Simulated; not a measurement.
## LiH (Fm-3m): thermal expansion from first principles

How much does LiH expand with temperature?

Experimental results on record:
- heat capacity C_P per formula unit 28.1 J/mol/K and bulk modulus 33.7 GPa near room temperature (given in “High-Throughput Prediction of Finite-Temperature Properties using the Quasi-Harmonic Approximation”, 2016, arXiv:1603.06924)

Method: DFT PBE, scalar-relativistic, plane waves, PAW, in the first sound run; inputs show where later runs differ.

The database entry behind the starting cell differs from later determinations by our own check (the deuteride, about 0.2 % short), so it need not match the best structure at ambient conditions.

## 1. Starting point

The structure is cubic, space group Fm-3m (No. 225). Conventional cell: a = 4.074 Å, b = 4.074 Å, c = 4.074 Å, α = 90.00°, β = 90.00°, γ = 90.00°. Nearest to Li lie 6 H at 2.04 Å. Nearest to H lie 6 Li at 2.04 Å. Farther neighbours are not listed.

## 2. Probe on a coarse mesh

A cheap single point shows whether the cell is a metal or an insulator and how far it is from rest; that sets the k-mesh and the occupations of what follows.

input.yaml

```yaml
crystal:
  lattice:
    - [0.0, 2.03675, 2.03675]
    - [2.03675, 0.0, 2.03675]
    - [2.03675, 2.03675, 0.0]
  atoms:
    - { symbol: Li, position: [0.0, 0.0, 0.0] }
    - { symbol: H, position: [0.5, 0.5, 0.5] }
kpoints:
  mp_grid: { grid: [8, 8, 8] }
hamiltonian:
  xc: pbe
scf:
  occupations: { method: gaussian, width: 0.1 }
output:
  forces: true
  stress: true
  eigenvalues: true
```

Launch:

```bash
$ dft run input.yaml --threads 4 --pin off --max-ram 8192MiB --backend cpu --events-out ev --progress --plain --runs-dir out
```

Numbers of over 12 decimals in the logs are rounded to 6 here.

The log of the run:

```text
Engine: dft, aarch64-unknown-linux-gnu
Pseudopotentials: kind: paw
Pseudopotential: Li, paw, valence charge 3, recommended cutoff 420 eV (normal), Li.paw
Pseudopotential: H, paw, valence charge 1, recommended cutoff 420 eV (normal), H.paw
Functional definition: PBE
  parameter kappa = 0.804
  parameter beta = 0.066725
  exchange = pbe_x(kappa = kappa, mu = beta*pi^2/3)
  correlation = pbe_c(beta = beta)
Crystal: 2 atoms, lattice volume = 16.898 Å³
Basis set: ecut = 420 eV, 331 PW (Γ), exchange–correlation on 40×40×40 points (8 copies of the dense FFT grid, shifted against one another)
Bands: 6, of which v1, the nominal top of the filled ones, is band 2 counted from 1 (1 counted from 0)
Symmetry: 48 space group operations
Space group: Fm-3m (ITA 225), of the structure as read, at distance tolerance 2.6e-5 Å
k-points: 29 of 512
Non-local potential: Li, projectors of the file, l = 0: 3, l = 1: 2, l = 2: 1
Non-local potential: H, projectors of the file, l = 0: 2, l = 1: 1
PAW form: soft (Blöchl's): semilocal exchange-correlation on the pseudo side does not see the compensation charge
PAW one-centre angular grid: Li, 110 points (default); XC on 64 Gauss nodes
PAW one-centre angular grid: H, 110 points (default); XC on 64 Gauss nodes
Initial density: superposition of atomic densities (neutral atoms: chi_scale 0, normalization atom), corrected by the library's trained network
Initial wavefunctions: pseudopotential atomic-orbital guess
Functional: x = pbe(κ = 0.804, μ = 0.219515), c = pbe(β = 0.066725)
SCF iter   1: F=—  HF=-221.387307 eV  |F-HF|=—  |Δ(HF+E_count)|=         —  Δρ=9.08e-4  dr2=6.82e-5  ethr=1.77e-3  ⟨swp⟩=4.5  Hψ=1359  notcnv=0
preconditioner: auto → none  [insulator: Δε(μ)=3.006 eV  Ē_g=13.715 eV  σ=0.100 eV  W_gap=1.00  n_scr=0 (ndim 8)  ℏωp=12.8 eV  f_vac=0.000  D(μ)=0.00/eV (n_scr^D=0)  ε∞_Penn≈1.9]
SCF iter   2: F=—  HF=-221.387333 eV  |F-HF|=—  |Δ(HF+E_count)|=   2.58e-5  Δρ=3.86e-4  dr2=1.10e-5  ethr=1.70e-6  ⟨swp⟩=1.8  Hψ=428  notcnv=0
SCF iter   3: F=—  HF=-221.387350 eV  |F-HF|=—  |Δ(HF+E_count)|=   1.67e-5  Δρ=5.72e-5  dr2=3.70e-7  ethr=2.74e-7  ⟨swp⟩=2.0  Hψ=203  notcnv=0
iter 4 did not close the SCF: its close was put off for the readings that it lacked (scf_convergence_deferred on its scf_iter line)
SCF iter   4: F=-221.387351 eV  HF=-221.387351 eV  |F-HF|=5.51e-9  |Δ(HF+E_count)|=   7.75e-7  Δρ=8.06e-6  dr2=7.40e-9  ethr=9.25e-9  ⟨swp⟩=2.0  Hψ=203  notcnv=0
iter 5 did not close the SCF: its close was put off for the readings that it lacked (scf_convergence_deferred on its scf_iter line)
SCF iter   5: F=-221.387351 eV  HF=-221.387351 eV  |F-HF|=1.11e-11  |Δ(HF+E_count)|=   3.41e-9  Δρ=1.38e-6  dr2=1.47e-10  ethr=1.85e-10  ⟨swp⟩=2.0  Hψ=224  notcnv=0
SCF iter   6: F=-221.387351 eV  HF=-221.387351 eV  |F-HF|=1.08e-12  |Δ(HF+E_count)|=  7.49e-11  Δρ=1.30e-7  dr2=3.06e-12  ethr=3.68e-12  ⟨swp⟩=1.0  Hψ=493  notcnv=0
SCF 1 converged in 6 iterations: F = -221.387351 eV  dr2 = 3.06e-12
  greatest PAW one-centre occupation: 1.000 electrons in one spin orbital (limit 2), on the Li atom at site 0 (counted from 0), in its partial waves of l = 0
SCF converged after 6 iterations
Free energy (F): -221.387351 eV
Harris-Foulkes:  -221.387351 eV  (|F-HF|=1.08e-12)
Internal energy: -221.387351 eV  (E = F + TS)
E sigma→0 (E₀):  -221.387351 eV
Fermi energy:    1.994481 eV
--- Per-component energies (eV) ---
  E_band       = -91.086874
  E_kinetic    = 35.604961
  E_local      = -126.380904  (includes V_loc(G=0)·N_el)
  E_nonlocal   = -31.778696
  E_hartree    = 35.368548
  E_xc         = -20.073502
  E_vxc        = -25.907416  (∫ρ·V_xc dr)
  E_paw        = -21.533811  (= ΣΔE_a)
  E_vpaw       = -13.360891  (= ΣTr[D̂ρ^β])
  E_aug_tail   = -0.001031  (compensation charges beyond the density's cutoff)
  E_ewald      = -92.592916
  E_smearing   = -0.000000  (= −TS)
  E_closure    = -0.000000  (closes the sum)
  Σ components = -221.387351   (vs F -221.387351, Δ=0.00e0)
--- Forces (eV/Å), atoms counted from 1 ---
  atom   1  Li    -0.00000000     0.00000000    -0.00000000
  atom   2  H      0.00000000    -0.00000000     0.00000000
  max |Σ_I F_I| component: 1.20e-30 eV/Å
--- Stress (GPa, compression-positive) ---
       -1.650570       0.000000       0.000000
        0.000000      -1.650570       0.000000
        0.000000       0.000000      -1.650570
  P = ⅓ Tr σ = -1.6506 GPa (-16.506 kbar)
--- Band table (eV; the first three rows and the last of 29) ---
  k-point 0: bands = ["-43.8335", "-4.7738", "15.9632", "17.8813", "17.8813", "17.8813"]
  k-point 1: bands = ["-43.8279", "-4.5024", "13.9140", "16.5412", "17.3567", "17.3567"]
  k-point 2: bands = ["-43.8143", "-3.7244", "9.9438", "15.0837", "16.6897", "16.6897"]
  k-point 28: bands = ["-43.7831", "0.2804", "5.7172", "5.7172", "11.8821", "17.6003"]
```

Run time: 1.2 s. Hardware: 4 threads of Arm Neoverse V1, shared host; peak memory 0.2 GiB; 0.94 s of CPU time.

This step gave:

```yaml
pressure: -1.651 GPa
gap_on_the_k_mesh: 3.019 eV
volume_per_atom: 8.449 Å³
```

The start is under -1.7 GPa at this level and looks like an insulator or semiconductor on this mesh.

## 3. Finding the static equilibrium

Phonons are second derivatives about a minimum, so cell and atoms are relaxed first, inside the symmetry of the start.

input.yaml, the sections that differ from step 2:

```yaml
kpoints:
  mp_grid: { grid: [10, 10, 10] }
scf:
  occupations: { method: gaussian, width: 0.02 }
relax:
  adjacent_minimum: "off"
  f_tol: 0.005
  max_steps: 80
  cell: { stress_tol: 0.05 }
# crystal, hamiltonian, output: as in step 2
```

The log of the run:

```text
[...]
Crystal: 2 atoms, lattice volume = 16.898 Å³
Basis set: ecut = 420 eV, 331 PW (Γ), exchange–correlation on 40×40×40 points (8 copies of the dense FFT grid, shifted against one another)
Bands: 6, of which v1, the nominal top of the filled ones, is band 2 counted from 1 (1 counted from 0)
Symmetry: 48 space group operations
[...]
k-points: 47 of 1000
[...]
SCF iter   1: F=—  HF=-221.387368 eV  |F-HF|=—  |Δ(HF+E_count)|=         —  Δρ=9.15e-4  dr2=6.97e-5  ethr=1.77e-3  ⟨swp⟩=5.3  Hψ=2311  notcnv=0
[...]
SCF iter   6: F=-221.387409 eV  HF=-221.387409 eV  |F-HF|=5.12e-13  |Δ(HF+E_count)|=  5.19e-11  Δρ=1.28e-7  dr2=2.83e-12  ethr=5.12e-12  ⟨swp⟩=1.0  Hψ=771  notcnv=0
SCF 1 converged in 6 iterations: F = -221.387409 eV  dr2 = 2.83e-12
[...]
relax step   1: F+E_penalty+E_count = -221.38740872 eV  Δ(F+E_penalty+E_count) = +0.000e0 eV  max|allowed force component| = 1.989e-30 eV/Å  Δτ_max = 0.0000 Å  P = -1.653 GPa  Ω = 16.898 Å³  (6 SCF iters, dr2 threshold 1.00e-7 eV, accepted)
Crystal: 2 atoms, lattice volume = 16.281 Å³
[...]
iter 1 solved again at ethr=2.04e-5 eV; its pass at ethr=3.10e-3 eV (dr2=8.15e-4 eV) is discarded
[...]
SCF iter   4: F=-221.391878 eV  HF=-221.391878 eV  |F-HF|=2.77e-10  |Δ(HF+E_count)|=   1.72e-7  Δρ=3.40e-6  dr2=1.77e-9  ethr=5.00e-9  ⟨swp⟩=4.2  Hψ=1373  notcnv=0
SCF 2 converged in 4 iterations: F = -221.391878 eV  dr2 = 1.77e-9
relax step   2: F+E_penalty+E_count = -221.39187769 eV  Δ(F+E_penalty+E_count) = -4.469e-3 eV  max|allowed force component| = 1.623e-31 eV/Å  Δτ_max = 0.0000 Å  P = -0.419 GPa  Ω = 16.281 Å³  energy of the carried Pulay correction = +4.152e-4 eV  (4 SCF iters, dr2 threshold 2.00e-7 eV, accepted)
Crystal: 2 atoms, lattice volume = 16.082 Å³
[...]
SCF iter   3: F=-221.392264 eV  HF=-221.392264 eV  |F-HF|=2.51e-8  |Δ(HF+E_count)|=   4.76e-6  Δρ=2.39e-5  dr2=3.57e-8  ethr=5.00e-9  ⟨swp⟩=2.4  Hψ=958  notcnv=0
SCF 3 converged in 3 iterations: F = -221.392264 eV  dr2 = 3.57e-8
relax step   3: F+E_penalty+E_count = -221.39226383 eV  Δ(F+E_penalty+E_count) = -3.861e-4 eV  max|allowed force component| = 2.743e-31 eV/Å  Δτ_max = 0.0000 Å  P = +0.023 GPa  Ω = 16.082 Å³  energy of the carried Pulay correction = +5.529e-4 eV  (3 SCF iters, dr2 threshold 2.00e-7 eV, accepted)
[...]
SCF iter   4: F=-221.391733 eV  HF=-221.391733 eV  |F-HF|=6.25e-13  |Δ(HF+E_count)|=   1.20e-9  Δρ=2.52e-7  dr2=6.24e-12  ethr=1.00e-12  ⟨swp⟩=4.8  Hψ=744  notcnv=0
SCF 4 converged in 4 iterations: F = -221.391733 eV  dr2 = 6.24e-12
relax step   4: F+E_penalty+E_count = -221.39173308 eV  Δ(F+E_penalty+E_count) = +5.308e-4 eV  max|allowed force component| = 2.475e-31 eV/Å  Δτ_max = 0.0000 Å  P = +0.007 GPa  Ω = 16.082 Å³  stress off target by 6.81e-3 GPa  SCF on the basis re-selected at this cell (its energy is not comparable with the rows above)  (4 SCF iters)
basis re-selected at this cell: Δ(F+E_penalty+E_count) = +5.308e-4 eV, ΔP = -0.016 GPa vs the last step (what re-selecting the basis moved, of the pressure what is left beyond the Pulay correction that the steps carried, after the strain that the cell walked since its last selection, with what the two solves' SCF thresholds leave and, on support functions, any second-order correction that the steps lacked; it is no m [...]
SCF converged after 4 iterations
Free energy (F): -221.391733 eV
[...]
Internal energy: -221.391733 eV  (E = F + TS)
E sigma→0 (E₀):  -221.391733 eV
Fermi energy:    2.235060 eV
[...]
--- Stress (GPa, compression-positive) ---
        0.006814       0.000000       0.000000
        0.000000       0.006814       0.000000
        0.000000       0.000000       0.006814
  P = ⅓ Tr σ = 0.0068 GPa (0.068 kbar)
--- Band table (eV; the first three rows and the last of 47) ---
[...]
--- Relaxed structure (3 steps of the walk, 3 accepted, 1 SCFs on fresh bases) ---
  F+E_penalty+E_count = -221.39173308 eV   max|allowed force component| = 2.475e-31 eV/Å   (the final SCF, on the basis selected at the relaxed cell)
  cell:  # Å, volume = 16.0817 Å³
    - [0, 2.003399, 2.003399]
    - [2.003399, 0, 2.003399]
    - [2.003399, 2.003399, 0]
  atoms:
    - { symbol: Li, position: [0, 0, 0] }
    - { symbol: H, position: [0.5, 0.5, 0.5] }
```

The job ended after 0.78 s (4 threads; peak memory 0.2 GiB; 2.2 s of CPU time).

The steps of the relaxation:

| step | energy less that of the first step (eV) | largest force component (eV/Å) | pressure (GPa) | volume (Å³) |
| --- | --- | --- | --- | --- |
| 1 | 0.0000 | 0.0000 | -1.65 | 16.90 |
| 2 | -0.0045 | 0.0000 | -0.42 | 16.28 |
| 3 | -0.0049 | 0.0000 | 0.02 | 16.08 |
| 4* | -0.0043 | 0.0000 | 0.01 | 16.08 |

Relaxation steps marked * repeat the geometry before them on a plane-wave basis chosen anew for their cell, so energy and pressure can jump there.

Forces are held to the 48 operations that the run works with; a distortion that breaks them can't arise in this run.

| conventional cell, symmetrised | before | after | change |
| --- | --- | --- | --- |
| a (Å) | 4.074 | 4.007 | -1.6 % |
| b (Å) | 4.074 | 4.007 | -1.6 % |
| c (Å) | 4.074 | 4.007 | -1.6 % |
| volume (Å³/atom) | 8.45 | 8.04 | -4.8 % |

The relaxed structure:

```cif
data_structure
_symmetry_space_group_name_H-M 'P 1'
_symmetry_Int_Tables_number 1
_cell_length_a 2.8332
_cell_length_b 2.8332
_cell_length_c 2.8332
_cell_angle_alpha 60.000
_cell_angle_beta 60.000
_cell_angle_gamma 60.000
_cell_volume 16.08
loop_
_atom_site_label
_atom_site_type_symbol
_atom_site_fract_x
_atom_site_fract_y
_atom_site_fract_z
_atom_site_occupancy
Li1 Li 0.00000 0.00000 0.00000 1
H2 H 0.50000 0.50000 0.50000 1
```

This step gave:

| Property | Result |
| --- | --- |
| pressure | 0.006814 GPa |
| gap on the k-mesh | 2.984 eV |
| volume per atom | 8.041 Å³ |

The relaxation ends with a pressure of 0.01 GPa.

## 4. Relaxing to small residual forces and stress

The thresholds are tightened for a last relaxation ahead of the phonons, and where mesh or smearing change with them the cell follows.

input.yaml

```yaml
crystal:
  lattice:
    - [0.0, 2.0033987019, 2.0033987019]
    - [2.0033987019, 0.0, 2.0033987019]
    - [2.0033987019, 2.0033987019, 0.0]
  atoms:
    - { symbol: Li, position: [0.0, 0.0, 0.0] }
    - { symbol: H, position: [0.5, 0.5, 0.5] }
kpoints:
  mp_grid: { grid: [12, 12, 12] }
hamiltonian:
  xc: pbe
scf:
  occupations: { method: fixed }
output:
  forces: true
  stress: true
  eigenvalues: true
relax:
  adjacent_minimum: "off"
  f_tol: 0.001
  max_steps: 60
  cell: { stress_tol: 0.01 }
```

The log of the run:

```text
[...]
Crystal: 2 atoms, lattice volume = 16.082 Å³
Basis set: ecut = 420 eV, 331 PW (Γ), exchange–correlation on 40×40×40 points (8 copies of the dense FFT grid, shifted against one another)
Bands: 6, of which v1, the nominal top of the filled ones, is band 2 counted from 1 (1 counted from 0)
Symmetry: 48 space group operations
[...]
k-points: 72 of 1728
[...]
P = ⅓ Tr σ = 0.0060 GPa (0.060 kbar)
--- Band table (eV; the first three rows and the last of 72) ---
[...]
--- Relaxed structure (1 steps of the walk, 1 accepted, 1 SCFs on fresh bases) ---
[...]
cell:  # Å, volume = 16.0817 Å³
    - [0.0, 2.0033987019, 2.0033987019]
    - [2.0033987019, 0.0, 2.0033987019]
    - [2.0033987019, 2.0033987019, 0.0]
  atoms:
    - { symbol: Li, position: [0.0, 0.0, 0.0] }
    - { symbol: H, position: [0.5, 0.5, 0.5] }
[key lines of the parts left out:]
SCF converged after 6 iterations
Free energy (F): -221.391760 eV
Fermi energy:    0.742862 eV
```

It took 0.53 s on 4 threads; peak memory 0.2 GiB; 1.6 s of CPU time.

Little changed from the start: no atom moved by 0.005 Å and no cell edge by 0.1 %.

This step gave:

| Quantity | Value |
| --- | --- |
| pressure | 0.006006 GPa |

The residual pressure is 0.0060 GPa, small enough for phonons.

## 5. A new level, relaxed again

The functional, the potentials or the cutoff change, so the crystal is relaxed again at the new setting.

This step: DFT PBE+D3(BJ), scalar-relativistic, plane waves, PAW.

Changes to input.yaml since step 4:

```diff
@@ -12,2 +12,3 @@
   xc: pbe
+  dispersion: d3bj
 scf:
```

The log of the run:

```text
[...]
Crystal: 2 atoms, lattice volume = 16.082 Å³
Basis set: ecut = 420 eV, 331 PW (Γ), exchange–correlation on 40×40×40 points (8 copies of the dense FFT grid, shifted against one another)
Bands: 6, of which v1, the nominal top of the filled ones, is band 2 counted from 1 (1 counted from 0)
Symmetry: 48 space group operations
[...]
k-points: 72 of 1728
[...]
SCF iter   1: F=—  HF=-221.724039 eV  |F-HF|=—  |Δ(HF+E_count)|=         —  Δρ=9.35e-4  dr2=6.47e-5  ethr=1.77e-3  ⟨swp⟩=3.5  Hψ=2989  notcnv=0  defer=123
[...]
SCF iter   6: F=-221.724094 eV  HF=-221.724094 eV  |F-HF|=6.54e-13  |Δ(HF+E_count)|=  5.86e-11  Δρ=8.24e-8  dr2=4.02e-13  ethr=6.59e-12  ⟨swp⟩=3.8  Hψ=2232  notcnv=0
SCF 1 converged in 6 iterations: F = -221.724094 eV  dr2 = 4.02e-13
[...]
relax step   1: F+E_penalty+E_count = -221.72409428 eV  Δ(F+E_penalty+E_count) = +0.000e0 eV  max|allowed force component| = 6.810e-31 eV/Å  Δτ_max = 0.0000 Å  P = -3.406 GPa  Ω = 16.082 Å³  (6 SCF iters, dr2 threshold 1.00e-7 eV, accepted)
Crystal: 2 atoms, lattice volume = 15.037 Å³
Basis set: ecut = 420 eV, 283 PW (Γ), exchange–correlation on 40×40×40 points (8 copies of the dense FFT grid, shifted against one another)
[...]
SCF iter   5: F=-221.740166 eV  HF=-221.740166 eV  |F-HF|=4.74e-11  |Δ(HF+E_count)|=   1.61e-9  Δρ=6.16e-7  dr2=2.64e-11  ethr=9.78e-11  ⟨swp⟩=1.3  Hψ=1176  notcnv=0
SCF 2 converged in 5 iterations: F = -221.740166 eV  dr2 = 2.64e-11
relax step   2: F+E_penalty+E_count = -221.74016639 eV  Δ(F+E_penalty+E_count) = -1.607e-2 eV  max|allowed force component| = 2.219e-31 eV/Å  Δτ_max = 0.0000 Å  P = -1.165 GPa  Ω = 15.037 Å³  energy of the carried Pulay correction = +8.019e-4 eV  (5 SCF iters, dr2 threshold 2.00e-7 eV, accepted)
Crystal: 2 atoms, lattice volume = 14.546 Å³
[...]
SCF iter   4: F=-221.742170 eV  HF=-221.742170 eV  |F-HF|=4.94e-10  |Δ(HF+E_count)|=   1.08e-7  Δρ=4.43e-6  dr2=2.52e-9  ethr=5.00e-9  ⟨swp⟩=4.6  Hψ=2157  notcnv=0
SCF 3 converged in 4 iterations: F = -221.742170 eV  dr2 = 2.52e-9
relax step   3: F+E_penalty+E_count = -221.74217029 eV  Δ(F+E_penalty+E_count) = -2.004e-3 eV  max|allowed force component| = 3.008e-30 eV/Å  Δτ_max = 0.0000 Å  P = +0.146 GPa  Ω = 14.546 Å³  energy of the carried Pulay correction = +1.198e-3 eV  (4 SCF iters, dr2 threshold 2.00e-7 eV, accepted)
[...]
relax step   4: F+E_penalty+E_count = -221.74215016 eV  Δ(F+E_penalty+E_count) = +2.012e-5 eV  max|allowed force component| = 3.492e-31 eV/Å  Δτ_max = 0.0000 Å  P = -0.005 GPa  Ω = 14.599 Å³  energy of the carried Pulay correction = +1.154e-3 eV  (3 SCF iters, dr2 threshold 5.33e-8 eV, accepted)
[...]
relax step   5: F+E_penalty+E_count = -221.74117664 eV  Δ(F+E_penalty+E_count) = +9.735e-4 eV  max|allowed force component| = 2.404e-31 eV/Å  Δτ_max = 0.0000 Å  P = -0.046 GPa  Ω = 14.599 Å³  stress off target by 4.61e-2 GPa  SCF on the basis re-selected at this cell (its energy is not comparable with the rows above)  (5 SCF iters)
[...]
relax step   6: F+E_penalty+E_count = -221.74119332 eV  Δ(F+E_penalty+E_count) = -1.668e-5 eV  max|allowed force component| = 2.362e-31 eV/Å  Δτ_max = 0.0000 Å  P = -0.000 GPa  Ω = 14.583 Å³  energy of the carried Pulay correction = +1.433e-5 eV  (3 SCF iters, dr2 threshold 5.31e-9 eV, accepted)
[...]
SCF iter   5: F=-221.741170 eV  HF=-221.741170 eV  |F-HF|=8.53e-14  |Δ(HF+E_count)|=  4.55e-13  Δρ=4.74e-8  dr2=2.12e-13  ethr=1.00e-12  ⟨swp⟩=4.8  Hψ=2344  notcnv=0
SCF 7 converged in 5 iterations: F = -221.741170 eV  dr2 = 2.12e-13
relax step   7: F+E_penalty+E_count = -221.74116965 eV  Δ(F+E_penalty+E_count) = +2.367e-5 eV  max|allowed force component| = 3.934e-31 eV/Å  Δτ_max = 0.0000 Å  P = -0.001 GPa  Ω = 14.583 Å³  stress off target by 5.89e-4 GPa  SCF on the basis re-selected at this cell (its energy is not comparable with the rows above)  (5 SCF iters)
[...]
SCF converged after 5 iterations
Free energy (F): -221.741170 eV
[...]
Internal energy: -221.741170 eV  (E = F + TS)
E sigma→0 (E₀):  -221.741170 eV
Fermi energy:    1.292514 eV
[...]
--- Stress (GPa, compression-positive) ---
       -0.000589       0.000000       0.000000
        0.000000      -0.000589       0.000000
        0.000000       0.000000      -0.000589
  P = ⅓ Tr σ = -0.0006 GPa (-0.006 kbar)
--- Band table (eV; the first three rows and the last of 72) ---
[...]
--- Relaxed structure (5 steps of the walk, 5 accepted, 2 SCFs on fresh bases) ---
[...]
cell:  # Å, volume = 14.5827 Å³
    - [0, 1.939111, 1.939111]
    - [1.939111, 0, 1.939111]
    - [1.939111, 1.939111, 0]
  atoms:
    - { symbol: Li, position: [0, 0, 0] }
    - { symbol: H, position: [0.5, 0.5, 0.5] }
```

The job ended after 1.6 s (4 threads; peak memory 0.23 GiB; 4.9 s of CPU time).

Step by step:

| step | energy less that of the first step (eV) | largest force component (eV/Å) | pressure (GPa) | volume (Å³) |
| --- | --- | --- | --- | --- |
| 1 | 0.0000 | 0.0000 | -3.41 | 16.08 |
| 2 | -0.0161 | 0.0000 | -1.16 | 15.04 |
| 3 | -0.0181 | 0.0000 | 0.15 | 14.55 |
| 4 | -0.0181 | 0.0000 | 0.00 | 14.60 |
| 5* | -0.0171 | 0.0000 | -0.05 | 14.60 |
| 6 | -0.0171 | 0.0000 | 0.00 | 14.58 |
| 7* | -0.0171 | 0.0000 | 0.00 | 14.58 |

Relaxation steps marked * repeat the geometry before them on a plane-wave basis chosen anew for their cell, so energy and pressure can jump there.

Forces are held to the 48 operations that the run works with; a distortion that breaks them can't arise in this run.

| conventional cell, symmetrised | before | after | change |
| --- | --- | --- | --- |
| a (Å) | 4.007 | 3.878 | -3.2 % |
| b (Å) | 4.007 | 3.878 | -3.2 % |
| c (Å) | 4.007 | 3.878 | -3.2 % |
| volume (Å³/atom) | 8.04 | 7.29 | -9.3 % |

Final coordinates:

```xyz
2
Lattice="0.0000 1.9391 1.9391 1.9391 0.0000 1.9391 1.9391 1.9391 0.0000" Properties=species:S:1:pos:R:3 pbc="T T T"
Li    0.0000    0.0000    0.0000
H     1.9391    1.9391    1.9391
```

Numbers from this step:

- pressure: -5.89e-4 GPa
- gap on the k-mesh: 2.902 eV
- volume per atom: 7.291 Å³

The residual pressure is -5.9e-4 GPa, small enough for phonons.

[end of part 1 of 2]

[Logs are printed without paths, hosts, clocks, repeated set-up lines and the standing remarks that a program may print on its own settings, such as how far it seeks lower states.]

[Hosts, paths, dates, database ids (printed as entryN), source tags and the programs' standing remarks are cut or masked in the printed files.]

[A step with changed settings may run another functional than the one named; its input shows which.]
